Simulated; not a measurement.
# Angle-resolved view of the (001) face of CaGa2 (slab Ca3Ga4), part 2 of 3

Aim: the bands that angle-resolved photoemission would see on the (001) face of CaGa2 (slab Ca3Ga4), and the vacuum level.

DFT, PBEsol, plane-wave PAW, default files, scalar-relativistic.

So far, work function, upper face (eV): step 3 (relaxation) 2.85.

### Step 4. Layer-resolved bands, DOS and potential (continued)

A(k,E), top over k along the path and E. Zero: Fermi level.

Values in eV⁻¹, 12 rows by 16 columns, each cell a mean:
```
1.17 1.29 1.38 1.18 1.75 2.47 2.50 2.57 1.87 1.15 0.95 0.76 0.60 0.89 1.31 1.19
1.18 1.13 0.89 1.04 0.95 0.67 1.02 0.85 0.90 0.88 0.43 0.92 1.44 1.38 1.38 1.18
0.56 0.58 0.95 0.97 0.61 0.68 1.32 0.93 0.64 1.04 1.73 1.23 0.83 0.74 0.52 0.56
0.70 0.64 0.16 0.17 0.77 1.46 1.42 1.55 1.27 0.68 0.19 0.55 0.79 0.72 0.70 0.71
0.24 0.33 0.41 0.66 0.64 0.58 0.11 0.35 0.42 0.62 1.16 1.10 1.04 0.47 0.34 0.23
0.05 0.14 0.85 0.74 0.87 0.49 0.27 0.34 0.86 0.47 0.31 0.33 0.24 0.73 0.18 0.05
0.48 0.73 0.34 0.52 0.62 0.16 0.22 0.18 0.29 0.78 0.16 0.04 0.03 0.09 0.68 0.49
0.40 0.12 0.14 0.57 0.11 0.28 0.30 0.30 0.19 0.32 0.35 0.03 0.02 0.03 0.08 0.39
0.04 0.10 0.64 0.07 0.02 0.02 0.02 0.02 0.02 0.03 0.49 0.24 0.03 0.03 0.04 0.04
0.16 0.71 0.12 0.01 0.01 0.01 0.01 0.01 0.01 0.01 0.04 0.58 0.49 0.46 0.39 0.12
1.28 0.14 0.02 0.01 0.01 0.01 0.01 0.01 0.01 0.01 0.01 0.07 0.39 0.44 0.60 1.38
0.28 0.71 0.12 0.01 0.00 0.00 0.00 0.00 0.00 0.01 0.01 0.33 0.76 0.78 0.72 0.22
```
Columns: k along the path (Å⁻¹) from 0 to 2.34; rows upwards: E (eV) from -7.7 to 2.24.

A(k,E), middle over k along the path and E. Zero: Fermi level.

Values in eV⁻¹, 12 rows by 16 columns, each cell a mean:
```
0.30 0.39 0.48 0.44 0.76 1.33 1.28 1.36 0.80 0.33 0.29 0.20 0.16 0.23 0.34 0.31
0.27 0.32 0.37 0.69 0.73 0.43 0.74 0.59 0.68 0.75 0.24 0.25 0.31 0.34 0.40 0.27
0.43 0.37 0.67 0.51 0.21 0.23 0.45 0.32 0.22 0.50 1.05 0.71 0.52 0.42 0.29 0.44
0.93 0.75 0.14 0.08 0.36 0.74 0.84 0.83 0.64 0.32 0.13 0.61 0.85 0.83 0.86 0.95
0.39 0.48 0.31 0.38 0.36 0.36 0.06 0.23 0.24 0.37 0.73 0.81 0.98 0.66 0.54 0.36
0.04 0.13 0.77 0.54 0.54 0.31 0.16 0.20 0.55 0.31 0.38 0.40 0.17 0.45 0.11 0.04
0.24 0.42 0.23 0.53 0.62 0.14 0.15 0.13 0.32 0.74 0.21 0.03 0.02 0.06 0.40 0.25
0.27 0.08 0.09 0.38 0.13 0.41 0.44 0.43 0.27 0.24 0.21 0.02 0.02 0.02 0.05 0.26
0.03 0.06 0.41 0.05 0.02 0.02 0.02 0.02 0.02 0.02 0.32 0.14 0.02 0.02 0.02 0.03
0.10 0.46 0.08 0.01 0.01 0.01 0.01 0.01 0.01 0.01 0.03 0.38 0.27 0.25 0.22 0.07
0.84 0.09 0.01 0.01 0.00 0.00 0.00 0.00 0.00 0.00 0.01 0.05 0.29 0.32 0.42 0.91
0.19 0.47 0.07 0.00 0.00 0.00 0.00 0.00 0.00 0.00 0.00 0.21 0.51 0.52 0.48 0.15
```
Columns: k along the path (Å⁻¹) from 0 to 2.34; rows upwards: E (eV) from -7.7 to 2.24.

Peaks of A(k,E) at the labelled points: for each region the eleven nearest the zero at most, each over 6 % of that point's highest, and the highest may be left out; weight and spread sum the levels within three half widths or 0.3 eV, so near peaks share levels. Peaks of the spectral function, the first 40 of 71 rows:

```csv
point,weight on,E (eV),A (1/eV),weight near the peak,rms spread of levels (eV)
K,total,-3.8,3.352,1,0
K,total,-3.32,3.335,1,0
K,total,-0.96,6.503,2,0
K,total,-0.16,6.527,2,0
K,total,1.26,7.026,2,0
K,total,1.6,7.035,2,0
K,top,-3.8,1.243,0.369,0
K,top,-3.32,1.353,0.408,0
K,top,-0.96,1.749,0.533,0
K,top,-0.16,2.284,0.7,0
K,top,1.26,3.19,0.912,0
K,top,1.6,3.122,0.887,0
K,middle,-6.6,2.279,0.991,0.066
K,middle,-3.8,0.863,0.261,0
K,middle,-3.32,0.626,0.183,0
K,middle,-0.96,3.002,0.933,0
K,middle,-0.16,1.956,0.599,0
K,middle,1.26,0.635,0.173,0
K,middle,1.6,0.779,0.223,0
Γ,total,-3.9,3.218,1,0
Γ,total,-2.72,3.243,1,0
Γ,total,-0.74,3.924,1,0
Γ,total,-0.4,7.29,2,0
Γ,total,0,9.928,3,0.012
Γ,total,0.92,4.39,2,0.095
Γ,total,1.08,4.597,2,0.095
Γ,total,1.54,9.713,3,0.025
Γ,total,2.02,8.047,3,0.084
Γ,total,2.18,6.2,5,0.174
Γ,top,-3.9,0.922,0.285,0
Γ,top,-2.72,1.253,0.387,0
Γ,top,-0.74,1.592,0.413,0
Γ,top,-0.4,2.647,0.709,0
Γ,top,0,4.28,1.306,0.012
Γ,top,0.92,1.607,0.701,0.094
Γ,top,1.08,1.577,0.701,0.094
Γ,top,1.54,3.503,1.076,0.026
Γ,top,2.02,3.574,1.339,0.082
Γ,middle,-3.9,1.373,0.43,0
Γ,middle,-2.72,0.733,0.225,0
```

The DOS has structure finer than the step of the table below, so its rows give means over 1 eV, whole bins alone (the curve runs from -24.9 to 1.98 eV). Peaks (eV: height): total -22.8: 34.9, -21.9: 20.8, -14.6: 62.5; Ga 4p -1.7: 3.36, -1.3: 3.13, -0.8: 3.21, 0.1: 2.17; Ga 4s -8.7: 1.15, -7.5: 1.59, -6.0: 0.829, -4.8: 0.537; Ca 3d* 1.0: 4.29; Ca 4s -9.0: 0.207, -2.2: 0.341, 0.1: 1.31, 0.4: 1.39.

* holds the states left over by the projection beside any projected weight of its own. DOS against E, zero at the Fermi level; means over each step; 7 of 8 lines; values in states/eV/cell:

```csv
E (eV),total,Ga 4p,Ga 4s,Ca 3d*,Ca 4s,Ca 4p,Ga 3d
-24,0,0,0,0,0,0,0
-23,12.0,0.0979,0.0115,0,0.00660,0,0.00292
-22,6.02,0.0757,0.00705,0,0.00265,0,0.00209
-21,0.00181,1.5e-5,0,0,0,0,0
-20,0,0,0,0,0,0,0
-19,0,0,0,0,0,0,0
-18,0,0,0,0,0,0,0
-17,0,0,0,0,0,0,0
-16,0.00285,0,4.0e-6,0,2.6e-6,6.4e-7,0.00284
-15,33.9,0.0715,0.0542,0,0.00745,0.00603,33.8
-14,6.07,0.00979,0.00770,0,2.6e-4,5.6e-4,6.05
-13,0,0,0,0,0,0,0
-12,0,0,0,0,0,0,0
-11,0,0,0,0,0,0,0
-10,0.0817,0.00354,0.0561,2.0e-4,0.0207,4.6e-4,7.9e-4
-9,1.25,0.194,0.857,0.00385,0.165,0.0142,0.0116
-8,1.73,0.503,1.10,0.00907,0.0753,0.0229,0.0159
-7,0.965,0.325,0.605,0.00754,0.00658,0.0112,0.00958
-6,1.37,0.671,0.633,0.0129,0.0300,0.0123,0.00647
-5,1.04,0.529,0.470,0.0143,0.0101,0.00710,0.00616
-4,1.00,0.634,0.277,0.0192,0.0618,0.00461,0.00473
-3,2.24,1.74,0.232,0.0567,0.192,0.0201,0.00707
-2,3.49,2.83,0.198,0.145,0.266,0.0327,0.0120
-1,3.30,2.61,0.0789,0.286,0.288,0.0247,0.0134
0,4.12,1.75,0.183,1.14,1.02,0.0128,0.00903
1,5.25,1.12,0.307,3.18,0.628,0.00493,0.00870
```

Simulated valence spectra by photon energy, shown to 13 eV, since a deeper line would dwarf them at some energies; the 100 % can be that line's tail at the edge; this run's widths, added to any smearing of the DOS itself: Gaussian 0.6 eV, Lorentzian 0.1 eV plus 0.03 an eV of depth. Table of intensity by binding energy, zero at the Fermi level; values in % of the maximum within 13 eV:

```csv
binding energy (eV),21.2 eV,60 eV,1486.7 eV,2984.3 eV,8047.8 eV
-1.0,1.84,2.55,2.26,2.67,1.38
-0.5,10.1,9.13,4.39,6.33,3.97
0.0,69.1,54.8,19.7,32.9,22.7
0.5,99.8,69.4,36.3,60.1,38.7
1.0,82.7,48.0,39.6,64.7,39.8
1.5,71.6,34.6,43.2,70.8,43.7
2.0,66.9,31.5,47.0,79.8,53.5
2.5,49.4,23.1,39.8,68.6,48.0
3.0,36.5,16.9,34.4,60.4,44.5
3.5,23.6,12.1,26.7,47.6,36.9
4.0,14.2,9.83,22.5,41.9,36.2
4.5,10.2,9.08,21.8,41.8,38.4
5.0,11.0,10.1,26.3,51.5,48.3
5.5,12.9,11.7,32.9,65.5,62.2
6.0,12.3,12.0,33.7,67.0,63.7
6.5,6.95,9.73,24.0,45.7,43.0
7.0,7.09,12.1,31.4,61.9,60.5
7.5,10.0,16.7,47.3,96.7,96.6
8.0,8.98,17.2,47.5,96.2,96.0
8.5,6.89,17.4,44.8,89.2,88.6
9.0,4.55,17.2,39.7,76.1,74.5
9.5,2.12,15.4,27.4,45.3,40.6
10.0,0.773,15.0,19.0,22.4,14.4
10.5,0.387,17.6,19.3,17.8,7.23
11.0,0.265,22.2,23.3,19.7,6.00
11.5,-,29.4,30.3,24.4,6.23
12.0,-,41.2,41.8,32.9,7.46
12.5,-,62.3,62.7,48.6,10.2
```

Maxima picked by a test of local sharpness, so broad peaks and shoulders can be missing; peaks within 0.45 eV of a curve's cut are left out. Valence peaks, by row:

```csv
photon energy (eV),binding energy (eV),height (% of the maximum within 13 eV),main shell,its share (%)
21.2,7.6,10.15,Ga 4p,77.01
21.2,5.75,13.43,Ga 4p,79.35
21.2,0.45,100,Ca 3d*,67.98
60,22.85,318.9,Ca 3p,98.46
60,14.75,2321,Ga 3d,99.93
60,5.8,12.36,Ga 4s,36.02
60,0.35,72.29,Ca 3d*,85.89
1487,22.8,564.6,Ca 3p,98.95
1487,14.75,2296,Ga 3d,99.79
1487,7.7,48.92,Ga 4s,70.09
1487,5.8,35.27,Ga 4s,61.36
1487,1.95,47.22,Ga 4p,72.66
2984,22.8,650.9,Ca 3p,99.11
2984,14.75,1735,Ga 3d,99.55
2984,7.7,100,Ga 4s,82.67
2984,5.8,70.42,Ga 4s,74.11
2984,2,80,Ga 4p,68.54
2984,0.8,65.14,Ga 4p,73.45
8048,22.8,232.7,Ca 3p,99
8048,14.75,325.4,Ga 3d,98.23
8048,7.7,100,Ga 4s,92.43
8048,5.8,67.07,Ga 4s,86.99
8048,2.05,53.8,Ga 4p,53.73
8048,0.75,40.6,Ga 4p,62.24
```

From the Fermi level. Table of planar mean, electrostatic potential by z:

```csv
z (Å),"planar mean, electrostatic potential (eV)"
0.0,2.85
0.5,2.85
1.0,2.85
1.5,2.85
2.0,2.85
2.5,2.84
3.0,2.82
3.5,2.77
4.0,2.66
4.5,2.43
5.0,1.93
5.5,0.980
6.0,-0.955
6.5,-5.32
7.0,-7.26
7.5,-3.42
8.0,-3.08
8.5,-7.40
9.0,-7.87
9.5,-3.98
10.0,-0.862
10.5,-4.43
11.0,-6.64
11.5,-2.81
12.0,-1.04
12.5,-5.75
13.0,-8.19
13.5,-6.29
14.0,-2.14
14.5,-4.91
15.0,-7.40
15.5,-3.69
16.0,-0.101
16.5,1.37
17.0,2.14
17.5,2.53
18.0,2.71
18.5,2.79
19.0,2.83
19.5,2.84
20.0,2.85
20.5,2.85
21.0,2.85
21.5,2.85
```

Shapes are the site's partial DOS without matrix elements, which overweights lines from ligand s bands. Table of intensity by emission energy less the core level's binding energy, zero at the Fermi level; read off at these points; values in % of the unpolarised maximum:

```csv
emission energy less the core level's binding energy (eV),Ga K-beta valence,"Ga K-beta valence, E along x","Ga K-beta valence, E along y","Ga K-beta valence, E along z",Ga L3-N1
-24.0,1.57,1.53,1.53,1.64,0.564
-22.0,2.54,2.43,2.43,2.76,1.000
-20.0,1.30,1.30,1.30,1.30,0.651
-18.0,1.23,1.29,1.29,1.09,0.895
-16.0,1.95,2.16,2.16,1.50,2.16
-14.0,2.77,3.14,3.14,2.01,3.61
-12.0,3.36,3.94,3.94,2.18,4.76
-10.0,7.75,9.93,9.93,3.37,27.4
-8.0,21.0,28.5,28.5,6.00,99.7
-6.0,31.3,40.6,40.6,12.7,65.3
-4.0,51.2,52.7,52.7,48.1,37.7
-2.0,98.5,82.0,82.0,131,22.8
-1.7,100.0,79.8,79.8,140,19.4
-1.2,95.3,69.7,69.7,145,14.4
0.0,55.2,33.7,33.7,95.3,8.04
```

Sums over each group's atoms; left-over states aren't shared out by site. Site centres, by row:

```csv
group,element,shell,occupied states,centre of occupied part (eV),centre up to the window's top (eV)
layer 1,Ca,4s,0.6251,-2.4,-0.7239
layer 1,Ca,3p,5.94,-22.88,-22.88
layer 1,Ca,4p,0.0456,-4.725,-4.227
layer 2,Ga,4s,2.321,-6.7,-5.69
layer 2,Ga,4p,5.556,-3.22,-2.43
layer 2,Ga,3d,19.97,-14.73,-14.73
layer 3,Ca,4s,0.2733,-5.734,-4.424
layer 3,Ca,3p,5.91,-21.93,-21.93
layer 3,Ca,4p,0.072,-4.702,-4.345
other layers,Ga,4s,2.321,-6.7,-5.69
other layers,Ga,4p,5.556,-3.22,-2.43
other layers,Ga,3d,19.97,-14.73,-14.73
other layers,Ca,4s,0.6251,-2.4,-0.7239
other layers,Ca,3p,5.94,-22.88,-22.88
other layers,Ca,4p,0.0456,-4.725,-4.227
```

The spectra weight each projected shell by its atomic cross section (Dirac–Hartree–Slater) and angular factor, for linear light with the analyser at 54.7° from the polarisation. Broadening, on top of any smearing of the DOS itself: a Gaussian of 0.6 eV and a Lorentzian of 0.1 eV plus 0.03 times the binding energy (full widths), Fermi edge at 300 K. Each atom is damped by exp[−depth/(λ cos θ)], θ = 60° from the normal, λ from the universal curve. Curves are cut 10 eV under the photon energy, above any shell that the free atom's threshold puts out of reach, or at the lower edge of the window: 11.2 eV at 21.2 eV, 24.9 eV at 60 eV, 24.9 eV at 1486.7 eV, 24.9 eV at 2984.3 eV and 24.9 eV at 8047.8 eV. A star in tables and legends marks shells that hold the states left over by the projection (1.1 % of the filled ones), a stand-in for orbitals that the files don't project on. Dipole terms alone, which is rough above 3 keV; no background, satellites or final-state effects.

How the area divides among the shells (%):

```csv
shell,21.2 eV,60 eV,1486.7 eV,2984.3 eV,8047.8 eV
Ca 4s,2.1,0.3,0.3,0.7,1.7
Ca 3p,0.0,13.6,24.4,30.4,32.5
Ga 4s,0.6,0.8,3.2,8.2,27.3
Ga 4p,53.0,0.4,2.8,4.8,7.7
Ga 3d,0.0,82.0,69.3,55.9,30.8
Ca 3d*,44.3,3.0,0.0,0.0,0.0
```

Regions along c: top from 12.5 to 18.9 Å, middle from 9.3 to 12.5 Å.

States with weight above 0.08 nearest the zero at K of the zone, within the window kept, -7.9 to 2.3 eV (levels that the program groups as degenerate share a row):

```csv
E (eV),"weight, total","weight, top","weight, middle"
-6.63,2.00,0.73,0.54
-6.49,2.00,0.77,0.45
-3.80,1.00,0.37,0.26
-3.33,1.00,0.41,0.18
-0.96,2.00,0.53,0.93
-0.15,2.00,0.70,0.60
1.26,2.00,0.91,0.17
1.59,2.00,0.89,0.22
```

States with weight above 0.08 nearest the zero at Γ of the zone, within the window kept, -7.9 to 2.3 eV (levels that the program groups as degenerate share a row):

```csv
E (eV),"weight, total","weight, top","weight, middle"
-0.74,1.00,0.41,0.16
-0.40,2.00,0.71,0.58
-0.03,1.00,0.44,0.10
0.00,2.00,0.87,0.27
0.90,1.00,0.37,0.21
1.09,1.00,0.33,0.34
1.51,1.00,0.40,0.21
1.56,2.00,0.68,0.64
2.01,2.00,0.93,0.14
2.19,1.00,0.41,0.15
```

States with weight above 0.08 nearest the zero at M of the zone, within the window kept, -7.9 to 2.3 eV (levels that the program groups as degenerate share a row):

```csv
E (eV),"weight, total","weight, top","weight, middle"
-1.82,1.00,0.38,0.24
-1.69,1.00,0.40,0.21
-1.46,1.00,0.26,0.47
-0.97,1.00,0.30,0.41
-0.69,1.00,0.32,0.37
-0.13,1.00,0.44,0.12
-0.06,1.00,0.32,0.36
0.92,1.00,0.48,0.04
1.04,1.00,0.41,0.17
1.04,1.00,0.47,0.06
```

The largest force component on a free atom is 0.002 eV/Å, so the atoms are at rest for these settings too. At the Fermi level the DOS is 4.85 states/eV a cell.

Measured cost: 13 s on 4 threads of Arm Neoverse V2, shared host (SCF, states at listed k-points, fields at the nuclei and DOS, PBEsol, Ca3Ga4, 7 atoms, k-mesh 12×12×1, cutoff 420 eV).

(Part 2 of 3 ends here.)

[Logs are printed without paths, hosts, clocks, repeated set-up lines and the standing remarks that a program may print on its own settings, such as how far it seeks lower states.]

[Hosts, paths, dates, database ids (printed as entryN), source tags and the programs' standing remarks are cut or masked in the printed files.]

[Maps of the electrostatic potential energy from the program leave out the sawtooth potential of an applied field or a dipole correction, so their vacuum need not be flat; work functions include it.]
